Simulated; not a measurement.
# Cd (P6_3/mmc): ballistic conductance

Aim: how many channels does Cd (P6_3/mmc) offer at the Fermi level along one axis?

Calculated with an electronic-structure code; plane-wave DFT, PBE, fully relativistic PAW files, spin-orbit coupling; ballistic transport by layer matching (Landauer), zero bias.

### Step 1. The starting structure

It takes space group P6_3/mmc (No. 194, hexagonal). Conventional cell: a = 2.979 Å, b = 2.979 Å, c = 5.618 Å, α = 90.00°, β = 90.00°, γ = 120.00°. Nearest to Cd lie 12 Cd at 2.98 to 3.29 Å.

### Step 2. Ground state

A single point of the primitive cell comes first: the pressure and the density of states show where the cell and the Fermi level stand.

Input file input.yaml:

```yaml
crystal:
  lattice:
    - [2.97887, 0.0, 0.0]
    - [-1.489435, 2.5797770946, 0.0]
    - [0.0, 0.0, 5.61765]
  atoms:
    - { symbol: Cd, position: [0.3333333333, 0.6666666667, 0.25] }
    - { symbol: Cd, position: [0.6666666667, 0.3333333333, 0.75] }
hamiltonian:
  xc: pbe
  pseudopotentials: { kind: paw_fr }
scf:
  occupations: { method: fermi_dirac, width: 0.05 }
magnetization:
  noncollinear: true
  spin_orbit: true
kpoints:
  mp_grid: { grid: [16, 16, 7] }
output:
  dos: { projected: false, e_range: [-8, 6], de: 0.05 }
  forces: true
  stress: true
```

Run with:

```console
$ dft run input.yaml --threads 2 --pin off --max-ram 4096MiB --backend cpu --events-out ev --progress --plain --runs-dir out
```

Numbers of over 12 decimals in the logs are rounded to 6 here.

Log:

```text
Engine: dft, aarch64-unknown-linux-gnu
Pseudopotentials: kind: paw_fr
Pseudopotential: Cd, paw_fr, valence charge 20, recommended cutoff 420 eV (normal), Cd.paw#standard-fr
Functional definition: PBE
  parameter kappa = 0.804
  parameter beta = 0.066725
  exchange = pbe_x(kappa = kappa, mu = beta*pi^2/3)
  correlation = pbe_c(beta = beta)
non-collinear run that drives no moment, with spin-orbit: no starting moment large enough to seed its density (crystal.atoms[].spin), no starting occupations that ask for one, no magnetisation constraint and no magnetic field, so the semilocal B_xc is pinned to zero
Crystal: 2 atoms, lattice volume = 43.171 Å³
Basis set: ecut = 420 eV, 835 PW (Γ), exchange–correlation on 40×40×80 points (8 copies of the dense FFT grid, shifted against one another)
Bands: 48, of which v1, the nominal top of the filled ones, is band 40 counted from 1 (39 counted from 0)
Symmetry: 24 space group operations + 24 with time reversal
Magnetic group: BNS 194.264 (UNI 1494), of the structure as read, at distance tolerance 3.5e-5 Å
k-points: 120 of 1792
Projection manifold: j_resolved (fully-relativistic pseudo-atomic orbitals)
Non-local potential: Cd, projectors of the file, l = 0: 3, l = 1: 4, l = 2: 4, l = 3: 2
PAW form: soft (Blöchl's): semilocal exchange-correlation on the pseudo side does not see the compensation charge
PAW one-centre angular grid: Cd, 590 points (default); XC on 64 Gauss nodes
Initial density: superposition of atomic densities (chi_scale 0.1, normalization cell)
Initial wavefunctions: pseudopotential atomic-orbital guess
Functional: x = pbe(κ = 0.804, μ = 0.219515), c = pbe(β = 0.066725)
SCF iter   1: F=—  HF=-16514.380896 eV  |F-HF|=—  |Δ(HF+E_count)|=         —  Δρ=2.78e-2  dr2=4.05e-1  dr2_m=0.00e0 (ungated)  ethr=3.10e-3  |M|=0.00e0 ∫|m|=0.00e0 μB  |m|>n=0.0e0 m-floor=0.0e0 τ_xc=0.0e0  β_m=0.30  ⟨swp⟩=8.9  Hψ=13808  notcnv=0  defer=16
preconditioner: auto → Kerker (q_TF=auto, 2.694 Å⁻¹)  [metal: Δε(μ)=0.036 eV  Ē_g=12.874 eV  σ=0.050 eV  W_gap=0.18  n_scr=22 (ndim 8)  ℏωp=27.7 eV  f_vac=0.000  D(μ)=0.60/eV (n_scr^D=2)]
spin=Noncollinear: Kerker preconditioning applied to the charge; magnetization (m_x, m_y, m_z) channels mix plain (no charge-response kernel on spin).
SCF iter   2: F=—  HF=-16514.324643 eV  |F-HF|=—  |Δ(HF+E_count)|=   5.63e-2  Δρ=2.07e-2  dr2=2.31e-1  dr2_m=0.00e0 (ungated)  ethr=1.01e-3  |M|=0.00e0 ∫|m|=0.00e0 μB  |m|>n=0.0e0 m-floor=0.0e0 τ_xc=0.0e0  β_m=0.65  ⟨swp⟩=2.0  Hψ=3644  notcnv=0  defer=284
SCF iter   3: F=—  HF=-16514.268576 eV  |F-HF|=—  |Δ(HF+E_count)|=   5.61e-2  Δρ=6.04e-3  dr2=7.69e-3  dr2_m=0.00e0 (ungated)  ethr=5.78e-4  |M|=0.00e0 ∫|m|=0.00e0 μB  |m|>n=0.0e0 m-floor=0.0e0 τ_xc=0.0e0  β_m=0.82  ⟨swp⟩=2.0  Hψ=4499  notcnv=0  defer=300
SCF iter   4: F=—  HF=-16514.271046 eV  |F-HF|=—  |Δ(HF+E_count)|=   2.47e-3  Δρ=1.90e-3  dr2=1.95e-3  dr2_m=0.00e0 (ungated)  ethr=1.92e-5  |M|=0.00e0 ∫|m|=0.00e0 μB  |m|>n=0.0e0 m-floor=0.0e0 τ_xc=0.0e0  β_m=0.91  ⟨swp⟩=2.0  Hψ=5751  notcnv=0  defer=302
SCF iter   5: F=—  HF=-16514.270893 eV  |F-HF|=—  |Δ(HF+E_count)|=   1.54e-4  Δρ=5.18e-4  dr2=1.06e-4  dr2_m=0.00e0 (ungated)  ethr=4.87e-6  |M|=0.00e0 ∫|m|=0.00e0 μB  |m|>n=0.0e0 m-floor=0.0e0 τ_xc=0.0e0  β_m=0.96  ⟨swp⟩=2.3  Hψ=4056  notcnv=0  defer=302
SCF iter   6: F=—  HF=-16514.270878 eV  |F-HF|=—  |Δ(HF+E_count)|=   1.45e-5  Δρ=9.37e-5  dr2=3.47e-6  dr2_m=0.00e0 (ungated)  ethr=2.66e-7  |M|=0.00e0 ∫|m|=0.00e0 μB  |m|>n=0.0e0 m-floor=0.0e0 τ_xc=0.0e0  β_m=0.98  ⟨swp⟩=2.0  Hψ=4162  notcnv=0  defer=302
SCF iter   7: F=—  HF=-16514.270886 eV  |F-HF|=—  |Δ(HF+E_count)|=   8.41e-6  Δρ=2.29e-5  dr2=2.54e-7  dr2_m=0.00e0 (ungated)  ethr=8.68e-9  |M|=0.00e0 ∫|m|=0.00e0 μB  |m|>n=0.0e0 m-floor=0.0e0 τ_xc=0.0e0  β_m=0.99  ⟨swp⟩=2.0  Hψ=4126  notcnv=0  defer=302
SCF iter   8: F=-16514.270887 eV  HF=-16514.270887 eV  |F-HF|=3.35e-9  |Δ(HF+E_count)|=   5.34e-8  Δρ=4.56e-6  dr2=1.00e-8  dr2_m=0.00e0 (ungated)  ethr=2.50e-10  |M|=0.00e0 ∫|m|=0.00e0 μB  |m|>n=0.0e0 m-floor=0.0e0 τ_xc=0.0e0  ⟨swp⟩=8.7  Hψ=10706  notcnv=0
SCF 1 converged in 8 iterations: F = -16514.270887 eV  dr2 = 1.00e-8
  greatest PAW one-centre occupation: 1.000 electrons in one spin orbital (limit 2), on the Cd atom at site 1 (counted from 0), in its partial waves of l = 0
SCF converged after 8 iterations
Magnetization: |M| = 0.0000 μB,  M = (+0.0000, +0.0000, +0.0000) μB
Absolute magnetization: 0.0000 μB (∫|m|)
  site 0: m = (+0.0000, +0.0000, +0.0000) μB, |m| = 0.0000 μB  (R = 1.23 Å)
  site 1: m = (+0.0000, +0.0000, +0.0000) μB, |m| = 0.0000 μB  (R = 1.23 Å)
Free energy (F): -16514.270887 eV
Harris-Foulkes:  -16514.270887 eV  (|F-HF|=3.35e-9)
Internal energy: -16514.266146 eV  (E = F + TS)
E sigma→0 (E₀):  -16514.268516 eV
Entropy (-TS):   -0.004741 eV (-2.370 meV/atom)
Fermi energy:    14.726203 eV
--- Per-component energies (eV) ---
  E_band       = -790.669435
  E_kinetic    = 1010.123734
  E_local      = -5874.832720  (includes V_loc(G=0)·N_el)
  E_nonlocal   = 60.238266
  E_hartree    = 2766.496003
  E_xc         = -354.827132
  E_vxc        = -445.132718  (∫ρ·V_xc dr)
  E_paw        = -8166.831917  (= ΣΔE_a)
  E_vpaw       = -1074.064607  (= ΣTr[D̂ρ^β])
  E_aug_tail   = 0.000029  (compensation charges beyond the density's cutoff)
  E_ewald      = -5954.632409
  E_smearing   = -0.004741  (= −TS)
  E_closure    = 0.000000  (closes the sum)
  Σ components = -16514.270887   (vs F -16514.270887, Δ=0.00e0)
--- Forces (eV/Å), atoms counted from 1 ---
  atom   1  Cd     0.00000000     0.00000000     0.00000000
  atom   2  Cd     0.00000000    -0.00000000    -0.00000000
  max |Σ_I F_I| component: 0.00e0 eV/Å
--- Stress (GPa, compression-positive) ---
        3.083821       0.000000       0.000000
        0.000000       3.083821       0.000000
        0.000000       0.000000       2.023155
  P = ⅓ Tr σ = 2.7303 GPa (27.303 kbar)
--- Band table (eV; the first three rows and the last of 120) ---
  k-point 0: bands = [... 36 lower, 6.4398, 6.4398, 11.6595, 11.6595, 11.6922, 11.6922, 25.0091, 25.0091, ... 4 higher]
  k-point 1: bands = [... 36 lower, 6.4294, 6.4294, 10.1685, 10.1685, 13.3815, 13.3815, 23.8610, 23.8610, ... 4 higher]
  k-point 2: bands = [... 36 lower, 6.3995, 6.3995, 8.8726, 8.8726, 15.2695, 15.2695, 21.7405, 21.7405, ... 4 higher]
  k-point 119: bands = [... 36 lower, 14.7401, 14.7401, 15.4115, 15.4115, 16.2657, 16.2657, 16.6255, 16.6255, ... 4 higher]
```

It took 35 s on 2 threads of Arm Neoverse N1, shared host; peak memory 0.6 GiB; 69 s of CPU time.

This step gave:

```yaml
free_energy: -16514.2709 eV
energy_at_zero_smearing: -16514.2685 eV
fermi_energy: 14.73 eV
pressure: 2.730 GPa
```

The density of states has structure finer than the step of the table below, so its rows give means over 0.5 eV, whole bins alone (the curve runs from -8 to 3.95 eV). Peaks (eV: height): -1.25: 0.836, 0.85: 0.820, 1.45: 1.07, 2.65: 1.10.

Cut short of the highest computed levels, where the bands run out. The density of states by energy, zero at the Fermi level; means over each step:

energy (eV), density of states (states/eV a cell) and a bar from the least value:
```
     -7.5       0.27 
     -7.0       0.28 #
     -6.5       0.33 ###
     -6.0       0.37 ####
     -5.5       0.40 ######
     -5.0       0.44 #######
     -4.5       0.47 #########
     -4.0       0.51 ##########
     -3.5       0.55 ############
     -3.0       0.60 ##############
     -2.5       0.64 ################
     -2.0       0.63 ###############
     -1.5       0.69 ##################
     -1.0       0.67 #################
     -0.5       0.61 ###############
      0.0       0.43 #######
      0.5       0.58 #############
      1.0       0.79 ######################
      1.5       0.97 ##############################
      2.0       0.82 ########################
      2.5       0.94 #############################
      3.0       0.97 ##############################
      3.5       0.79 ######################
```

The pressure of 2.7 GPa shows that this functional would expand the cell, by an amount that the stiffness sets; the lattice is kept as given.

### Step 3. Current along the normal of (001)

The cell is set up so that its first two vectors span the (001) plane. A perfect crystal passes every channel, so the count of right-moving states at the Fermi level is the result. The mesh across the current, 28×28, is finer than the density's, because channels open and close sharply across the zone. Energies from -0.27 to 0.27 eV in steps of 0.036 eV cover the slope of the Fermi function at 300 K, so the program can form a conductance.

input.yaml, the sections that differ from step 2:

```yaml
crystal:
  lattice:
    - [2.97887, 0.0, 0.0]
    - [-1.489435, 2.5797770946, 0.0]
    - [0.0, 0.0, 5.61765]
  atoms:
    - { symbol: Cd, position: [0.6666666667, 0.3333333333, 0.25] }
    - { symbol: Cd, position: [0.3333333333, 0.6666666667, 0.75] }
kpoints:
  mp_grid: { grid: [15, 15, 7] }
output:
  transmission:
    leads: [[0, 0]]
    kmesh: [28, 28]
    e_range: [-0.27, 0.27]
    de: 0.036
# hamiltonian, scf, magnetization: as in step 2
```

Log:

```text
[...]
Crystal: 2 atoms, lattice volume = 43.171 Å³
Basis set: ecut = 420 eV, 835 PW (Γ)
Bands: 48, of which v1, the nominal top of the filled ones, is band 40 counted from 1 (39 counted from 0)
Symmetry: 24 space group operations + 24 with time reversal
[...]
k-points: 108 of 1575
Projection manifold: j_resolved (fully-relativistic pseudo-atomic orbitals)
[...]
SCF iter   1: F=—  HF=-16514.383877 eV  |F-HF|=—  |Δ(HF+E_count)|=         —  Δρ=2.79e-2  dr2=4.08e-1  dr2_m=0.00e0 (ungated)  ethr=3.10e-3  |M|=0.00e0 ∫|m|=0.00e0 μB  |m|>n=0.0e0 m-floor=0.0e0 τ_xc=0.0e0  β_m=0.30  ⟨swp⟩=8.8  Hψ=12401  notcnv=0  defer=4
[...]
SCF iter   8: F=-16514.273848 eV  HF=-16514.273848 eV  |F-HF|=3.50e-9  |Δ(HF+E_count)|=   5.05e-8  Δρ=4.67e-6  dr2=1.08e-8  dr2_m=0.00e0 (ungated)  ethr=2.50e-10  |M|=0.00e0 ∫|m|=0.00e0 μB  |m|>n=0.0e0 m-floor=0.0e0 τ_xc=0.0e0  ⟨swp⟩=7.0  Hψ=7356  notcnv=0
SCF 1 converged in 8 iterations: F = -16514.273848 eV  dr2 = 1.08e-8
[...]
transmission: 56 of 560 steps passed
transmission: 112 of 560 steps passed
[...]
transmission: 560 of 560 steps passed
SCF converged after 8 iterations
Magnetization: |M| = 0.0000 μB,  M = (+0.0000, +0.0000, +0.0000) μB
Absolute magnetization: 0.0000 μB (∫|m|)
  site 0: m = (+0.0000, +0.0000, +0.0000) μB, |m| = 0.0000 μB  (R = 1.23 Å)
  site 1: m = (+0.0000, +0.0000, +0.0000) μB, |m| = 0.0000 μB  (R = 1.23 Å)
Free energy (F): -16514.273848 eV
[...]
Internal energy: -16514.269926 eV  (E = F + TS)
E sigma→0 (E₀):  -16514.271887 eV
Entropy (-TS):   -0.003922 eV (-1.961 meV/atom)
Fermi energy:    14.821139 eV
[...]
--- Band table (eV; the first three rows and the last of 108) ---
  k-point 0: bands = [... 36 lower, 6.4392, 6.4392, 11.6608, 11.6608, 11.6915, 11.6915, 25.0090, 25.0090, ... 4 higher]
  k-point 1: bands = [... 36 lower, 6.4288, 6.4288, 10.1689, 10.1689, 13.3818, 13.3818, 23.8610, 23.8610, ... 4 higher]
  k-point 2: bands = [... 36 lower, 6.3989, 6.3989, 8.8731, 8.8731, 15.2698, 15.2698, 21.7405, 21.7405, ... 4 higher]
  k-point 107: bands = [... 36 lower, 15.5104, 15.5104, 15.6365, 15.6365, 16.1801, 16.1801, 16.4300, 16.4300, ... 4 higher]
--- Transmission ---
  basis      : 61 plane waves across, 7 finite elements along
  points     : 80, standing for a mesh of 28 x 28
  filling    : by the input's occupations and mesh, since the crystals that have channels conduct as metals do. If one of these is a semiconductor, that mesh has misplaced its level
  energies   : 16 from -0.270000 to 0.270000 eV about the Fermi level, 0.036000 eV apart; the leads are filled to 0.000000 eV, and channels, transmission and decay are at 0.018000 eV
  crystal 0  : Cd2, at the sites [0, 0], period 5.6177 Å: whole cells are its period
    offset         : up to 0.0000 Å between an atom of the period and one for which it stands
    filled         : 92.9 meV over the level at which it is neutral
    channels       : 1.211735e0 of both spins
    conductance    : 6.1862e14 S/m² at 300 K; may be off by some 0.0 % by where its bands' edges are placed, 7.9 % from the k-mesh, 0.2 % from the distance to neutral
    slowest decay  : 0.0151 /Å at (0.4643, 0.0357)
```

Run time: 4.4 min. Hardware: 2 threads; peak memory 0.57 GiB.

Numbers from this step:

```yaml
free_energy: -16514.2738 eV
energy_at_zero_smearing: -16514.2719 eV
fermi_energy: 14.82 eV
cell_area: 7.685 Å²
ballistic_conductance_of_the_lead: 6.19e14 S/m²
estimated_errors_of_the_lead_s_conductance: 0, 7.9, 0.2 % (band edges, k-mesh, distance from neutral)
lead_conductance_per_cell: 0.6136 G₀
```

Both spins together. Open channels, zone mean, lead against energy, zero at the Fermi level:

```
energy (eV)  open channels, zone mean, lead
     -0.270                            1.35
     -0.234                            1.30
     -0.198                            1.27
     -0.162                            1.24
     -0.126                            1.27
     -0.090                            1.24
     -0.054                            1.15
     -0.018                            1.21
      0.018                            1.21
      0.054                            1.30
      0.090                            1.33
      0.126                            1.27
      0.162                            1.38
      0.198                            1.33
      0.234                            1.32
      0.270                            1.43
```

Open channels over k1 and k2. At -0.0180 eV from the Fermi level (the log's summary may quote the solved energy on the other side of it), spin spinor.

Values, 12 rows by 16 columns, each cell a mean:
```
0.00 0.00 0.61 0.86 0.86 0.86 0.73 0.00 0.00 0.00 0.00 0.49 2.16 1.59 0.16 0.00
1.43 0.20 0.00 0.33 0.94 1.43 0.82 0.57 0.00 0.24 1.14 0.57 3.18 2.53 2.37 0.57
2.00 0.29 0.24 1.88 2.00 2.00 2.00 2.00 1.71 0.73 0.33 1.63 2.00 2.49 2.98 2.00
2.00 0.29 1.43 2.00 2.00 2.00 2.00 2.00 2.00 2.00 1.88 0.65 1.22 1.47 0.08 0.49
0.94 0.20 0.61 2.00 2.00 2.00 2.00 2.00 2.00 2.00 2.00 2.00 0.33 0.73 0.41 0.00
0.98 0.00 0.16 1.63 2.00 2.00 2.00 2.00 2.00 2.00 2.00 2.00 1.88 0.24 0.00 0.00
0.00 0.00 0.16 0.49 1.84 2.00 2.00 2.00 2.00 2.00 2.00 2.00 2.00 1.43 0.00 0.16
0.82 0.00 1.02 0.94 0.61 1.92 2.00 2.00 2.00 2.00 2.00 2.00 2.00 1.84 0.41 1.14
1.88 1.22 1.76 2.00 1.35 0.61 1.27 2.00 2.00 2.00 2.00 2.00 2.00 1.76 0.33 1.14
1.88 1.88 2.73 2.16 2.04 1.55 0.49 0.49 1.22 1.71 1.92 2.00 1.71 0.73 0.00 1.14
0.33 0.33 2.24 2.33 1.96 0.16 0.49 0.00 0.00 0.00 0.41 0.57 0.00 0.00 0.00 0.33
0.98 0.00 0.78 2.00 1.88 0.98 0.24 0.00 0.98 0.24 1.47 1.71 1.71 1.71 0.49 0.00
```
Columns: k1 (b1) from -0.5 to 0.464; rows upwards: k2 (b2) from -0.5 to 0.464.

Spin spinor, k parallel (0, 0); listed up to 1.5 Å⁻¹. Im kz of the slowest decaying states against energy, zero at the Fermi level:

| energy (eV) | decay 1 (Å⁻¹) | decay 2 (Å⁻¹) |
| --- | --- | --- |
| -0.270 | 1.40 | 1.42 |
| -0.234 | 1.40 | 1.42 |
| -0.198 | 1.40 | 1.42 |
| -0.162 | 1.40 | 1.42 |
| -0.126 | 1.40 | 1.42 |
| -0.090 | 1.40 | 1.42 |
| -0.054 | 1.40 | 1.42 |
| -0.018 | 1.40 | 1.42 |
| 0.018 | 1.40 | 1.42 |
| 0.054 | 1.40 | 1.41 |
| 0.090 | 1.40 | 1.41 |
| 0.126 | 1.40 | 1.41 |
| 0.162 | 1.40 | 1.41 |
| 0.198 | 1.40 | 1.41 |
| 0.234 | 1.40 | 1.41 |
| 0.270 | 1.40 | 1.41 |

Slowest decay crystal 0 over k1 and k2. At -0.0180 eV from the Fermi level (the log's summary may quote the solved energy on the other side of it), spin spinor.

Ten even steps from '0' (0.000) to '9' (0.163), each cell a mean:
```
3588000000008664457500004754
7973344444443375866740002666
3334443311133444532540000255
0034420000000024430000000000
0044300000000000244100000000
0044100000000000012420001310
0044000000000000000143004663
1044000000000000000004300767
7334200000000000000001441955
4934400000000000000000143673
0584420000000000000000034394
3374440000000000000000004438
7469144000000000000000002435
3667014300000000000000000440
0467300430000000000000000440
0024200034100000000000000440
0000000002431000000000002440
0000000000144310000000014430
1440000044114444320002344421
7666100057778464444444444359
4467400015754575711111111796
0368100001175314760000000863
```
Columns: k1 (b1) from -0.5 to 0.464; rows upwards: k2 (b2) from -0.5 to 0.464.

The program's largest error estimate for it is 7.9 %, from the k-mesh.

By hand: G/A = G0 N/A = 7.748×10⁻⁵ S × 0.6136 / 7.685×10⁻²⁰ m² = 0.619×10¹⁵ S/m², with N the thermal mean of the channels per spin.

[end of part 1 of 2]

[Logs are printed without paths, hosts, clocks, repeated set-up lines and the standing remarks that a program may print on its own settings, such as how far it seeks lower states.]

[Hosts, paths, dates, database ids (printed as entryN), source tags and the programs' standing remarks are cut or masked in the printed files.]
